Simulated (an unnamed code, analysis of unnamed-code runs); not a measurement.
# Ge3N4 (P6_3/m), nudged elastic band: Mg_i hop between voids (1.5 Å) (q = +2), part 2 of 2

Wanted: path and barrier of a jump of Mg in Ge3N4 (P6_3/m) at charge +2. The case: Mg_i hop between voids (1.5 Å), in a cell of 56 host atoms with 1 Mg put in.

unnamed code; plane-wave PAW DFT, PBEsol; relaxation of all atoms of a defect supercell at fixed charge in a uniform background.

So far: The starting structure; Relaxation of the start point, charge +2.

## Step 3: Relaxation of the end point, charge +2

The end point is relaxed in the same cell and settings, so that the two energies compare. Atoms more than 3.2 Å from the middle of the hop start where the first relaxation left them, the nearer ones on or close to their ideal places, with small random displacements.

qp2.end/input.yaml reads:

```yaml
crystal:
  lattice:
    - [8.05628999, -3.0e-08, 0.0]
    - [-4.02814497, 6.97695181, 0.0]
    - [0.0, 0.0, 12.33873077]
  atoms:
    - { symbol: Ge, position: [0.83104033, 0.2381659, 0.18734109] }
    - { symbol: Ge, position: [0.59242082, 0.83038706, 0.06259961] }
    - { symbol: Ge, position: [0.23697408, 0.40610374, 0.0626144] }
    - { symbol: Ge, position: [0.76267531, 0.59374713, 0.18732679] }
    - { symbol: Ge, position: [0.40723721, 0.16946537, 0.18734025] }
    - { symbol: Ge, position: [0.16861975, 0.76170126, 0.06260345] }
    - { symbol: "N", position: [0.66717743, 0.33423136, 0.19060654] }
    - { symbol: "N", position: [0.33247637, 0.66562182, 0.05929639] }
    - { symbol: "N", position: [0.6662779, 0.97457272, 0.18704735] }
    - { symbol: "N", position: [0.69347799, 0.66878522, 0.06282524] }
    - { symbol: "N", position: [0.97500318, 0.30695826, 0.06280416] }
    - { symbol: "N", position: [0.02464401, 0.69281955, 0.1871288] }
    - { symbol: "N", position: [0.33333509, 0.02529522, 0.06287884] }
    - { symbol: "N", position: [0.30626075, 0.33114513, 0.18710633] }
    - { symbol: Ge, position: [0.83031792, 0.23767699, 0.43564295] }
    - { symbol: Ge, position: [0.59160145, 0.83036674, 0.31067222] }
    - { symbol: Ge, position: [0.23778503, 0.40697384, 0.31075046] }
    - { symbol: Ge, position: [0.76360995, 0.5942502, 0.43567203] }
    - { symbol: Ge, position: [0.40756946, 0.16995871, 0.43565739] }
    - { symbol: Ge, position: [0.16891481, 0.76098493, 0.31075694] }
    - { symbol: "N", position: [0.66736016, 0.33470355, 0.44432329] }
    - { symbol: "N", position: [0.33260389, 0.6656478, 0.31488908] }
    - { symbol: "N", position: [0.65903194, 0.97504779, 0.43687392] }
    - { symbol: "N", position: [0.69917507, 0.67439274, 0.3129267] }
    - { symbol: "N", position: [0.97490883, 0.30164578, 0.31294283] }
    - { symbol: "N", position: [0.02447545, 0.68526336, 0.43705091] }
    - { symbol: "N", position: [0.32873901, 0.02539749, 0.31288796] }
    - { symbol: "N", position: [0.31377285, 0.3380109, 0.43702502] }
    - { symbol: Ge, position: [0.83060314, 0.23719522, 0.6875] }
    - { symbol: Ge, position: [0.59340793, 0.83060314, 0.5625] }
    - { symbol: Ge, position: [0.23719522, 0.40659207, 0.5625] }
    - { symbol: Ge, position: [0.76280478, 0.59340793, 0.6875] }
    - { symbol: Ge, position: [0.40659207, 0.16939686, 0.6875] }
    - { symbol: Ge, position: [0.16939686, 0.76280478, 0.5625] }
    - { symbol: "N", position: [0.6671509, 0.33474118, 0.68176922] }
    - { symbol: "N", position: [0.3324836, 0.66513297, 0.56818055] }
    - { symbol: "N", position: [0.66962347, 0.97424692, 0.6875] }
    - { symbol: "N", position: [0.69537655, 0.66962347, 0.5625] }
    - { symbol: "N", position: [0.97424692, 0.30462345, 0.5625] }
    - { symbol: "N", position: [0.02575308, 0.69537655, 0.6875] }
    - { symbol: "N", position: [0.33037653, 0.02575308, 0.5625] }
    - { symbol: "N", position: [0.30462345, 0.33037653, 0.6875] }
    - { symbol: Ge, position: [0.83072961, 0.23888218, 0.93918471] }
    - { symbol: Ge, position: [0.59207429, 0.82989867, 0.81429501] }
    - { symbol: Ge, position: [0.23605115, 0.40564653, 0.81428142] }
    - { symbol: Ge, position: [0.76187678, 0.59288806, 0.93918931] }
    - { symbol: Ge, position: [0.40806105, 0.16949537, 0.93925794] }
    - { symbol: Ge, position: [0.1693404, 0.76218097, 0.8143026] }
    - { symbol: "N", position: [0.66704938, 0.3342174, 0.93503285] }
    - { symbol: "N", position: [0.3323027, 0.66517465, 0.80560466] }
    - { symbol: "N", position: [0.67089946, 0.97447303, 0.93704744] }
    - { symbol: "N", position: [0.68594106, 0.66190747, 0.81291519] }
    - { symbol: "N", position: [0.97518111, 0.31464709, 0.81287761] }
    - { symbol: "N", position: [0.02475255, 0.69819439, 0.93699558] }
    - { symbol: "N", position: [0.34064091, 0.02481685, 0.81305032] }
    - { symbol: "N", position: [0.30051461, 0.32549498, 0.93700138] }
    - { symbol: Mg, position: [1.006, -0.0665, 0.5873] }
total_charge: 2
basis:
  ecutwfc: 420
  xc_grid: 2
hamiltonian:
  xc: pbesol
kpoints:
  mp_grid: { grid: [1, 1, 1], shift: [0.25, 0.25, 0.25] }
scf:
  occupations: { method: fixed }
  max_iter: 150
output:
  forces: true
relax:
  f_tol: 0.02
  max_steps: 70
  random_displacement: { amplitude: 0.01, seed: 7600 }
```

Run with:

```console
dft run input.yaml --threads 4 --pin off --max-ram 14131MiB --backend cpu --events-out ev --progress --plain --runs-dir out
```

Numbers of over 12 decimals in the logs are rounded to 6 here.

The program printed:

```text
[...]
Crystal: 57 atoms, lattice volume = 693.540 Å³
Basis set: ecut = 420 eV, 13655 PW (Γ), exchange–correlation on 108×108×180 points (8 copies of the dense FFT grid, shifted against one another)
Bands: 309, of which v1, the nominal top of the filled ones, is band 252 counted from 1 (251 counted from 0)
Symmetry: 1 space group operations
k-points: 1
[...]
SCF iter   1: F=—  HF=-116136.104308 eV  |F-HF|=—  |Δ(HF+E_count)|=         —  Δρ=1.64e-2  dr2=1.92e0  ethr=1.77e-3  ⟨swp⟩=5.0  Hψ=938  notcnv=0  defer=54
[...]
SCF iter   8: F=-116135.339175 eV  HF=-116135.339169 eV  |F-HF|=6.37e-6  |Δ(HF+E_count)|=   2.61e-5  Δρ=1.86e-5  dr2=3.84e-6  ethr=1.98e-9  ⟨swp⟩=4.0  Hψ=1063  notcnv=0
SCF 1 converged in 8 iterations: F = -116135.339175 eV  dr2 = 3.84e-6
[...]
atom  42  N      0.00506260     0.00233398    -0.00354726
  [... 14 atoms left out ...]
  atom  57  Mg     0.00080048     0.00078316     0.00007982
  max |Σ_I F_I| component: 3.13e-5 eV/Å
--- Relaxed structure (9 steps of the walk, 9 accepted, 0 SCFs on fresh bases) ---
  F+E_penalty+E_count = -116137.41845940 eV   max|allowed force component| = 1.432e-2 eV/Å
  atoms:
    - { symbol: Ge, position: [0.831177, 0.237084, 0.186652] }
    - { symbol: Ge, position: [0.592562, 0.829398, 0.061897] }
    [... 29 atoms left out ...]
    - { symbol: Ge, position: [0.758535, 0.590462, 0.688885] }
    - { symbol: Ge, position: [0.410565, 0.166421, 0.688882] }
    - { symbol: Ge, position: [0.167328, 0.756198, 0.559720] }
    [... 2 atoms left out ...]
    - { symbol: N, position: [0.697192, 0.973346, 0.686249] }
    - { symbol: N, position: [0.728271, 0.702377, 0.562252] }
    - { symbol: N, position: [0.974297, 0.272169, 0.562284] }
    - { symbol: N, position: [0.025634, 0.725652, 0.686230] }
    - { symbol: N, position: [0.302847, 0.024528, 0.562264] }
    - { symbol: N, position: [0.271568, 0.295364, 0.686243] }
    [... 14 atoms left out ...]
    - { symbol: Mg, position: [0.999919, -0.000998, 0.624376] }
[key lines of the parts left out:]
SCF converged after 3 iterations
Free energy (F): -116137.418459 eV
Fermi energy:    8.950905 eV
```

Run time: 67 s. Hardware: 4 threads of Arm Neoverse V2, shared host; peak memory 1.3 GiB.

Relaxation path:

```tsv
step	energy less that of the first step (eV)	largest force component (eV/Å)
1	0.0000	4.0042
2	-1.5731	1.3986
3	-1.9127	0.4162
4	-2.0288	0.2908
5	-2.0713	0.1174
6	-2.0744	0.1099
7	-2.0772	0.0634
8	-2.0793	0.0143
9	-2.0793	0.0143
```

The atoms that moved most (Å, from the sites as typed, ahead of the random displacement):

```tsv
atom	dx	dy	dz	length
Mg57	-0.312	0.456	0.458	0.718
N42	-0.125	-0.245	-0.015	0.275
N38	0.134	0.228	-0.002	0.264
N39	0.132	-0.227	-0.002	0.263
N40	-0.122	0.210	-0.015	0.244
N37	0.226	-0.007	-0.015	0.227
N41	-0.216	-0.009	-0.002	0.216
Ge34	0.011	-0.047	-0.034	0.059
```

Neighbours of Mg57 at the end:

```tsv
atom	distance (Å)
N42	2.418
N38	2.420
N39	2.435
N40	2.435
N37	2.464
N41	2.467
Ge32	2.974
Ge31	2.975
Ge29	2.985
Ge34	2.987
Ge33	2.989
Ge30	2.989
```

Numbers from this step:

```yaml
free_energy: -116137.4185 eV
r_m_s_move_of_the_farther_half_of_the_atoms: 0.03684 Å
largest_move_from_the_ideal_geometry_of_this_structure_a_common_shift_of_the_far_atoms_taken_out: 0.7324 Å
```

The relaxation gained 2.079 eV and ended with a largest force component of 0.014 eV/Å. The end lies within 1 meV of the start.

## Step 4: No path, charge +2

Analysis of the runs above: comparison of two relaxed ends, PBEsol.

It gives:

| Quantity | Value |
| --- | --- |
| outcome | both ends relax to one structure |
| largest difference | 0.006977 Å |
| energy difference | 1.43e-5 eV |

## Step 5: Results

```json
{
  "outcome": "both ends relax to one structure"
}
```

In words: Start and end relaxed into one structure, so no band was run. The largest move in the relaxations was 0.7 Å. This doesn't show that a second stable place is lacking: the end was set up from the relaxed start, and an atom can slide across on the way. What this leaves open: one k-point off the zone centre stands for the whole zone; periodic copies of the defect are only 8.1 Å apart.

[Logs are printed without paths, hosts, clocks, repeated set-up lines and the standing remarks that a program may print on its own settings, such as how far it seeks lower states.]

[Hosts, paths, dates, database ids (printed as entryN), source tags and the programs' standing remarks are cut or masked in the printed files.]
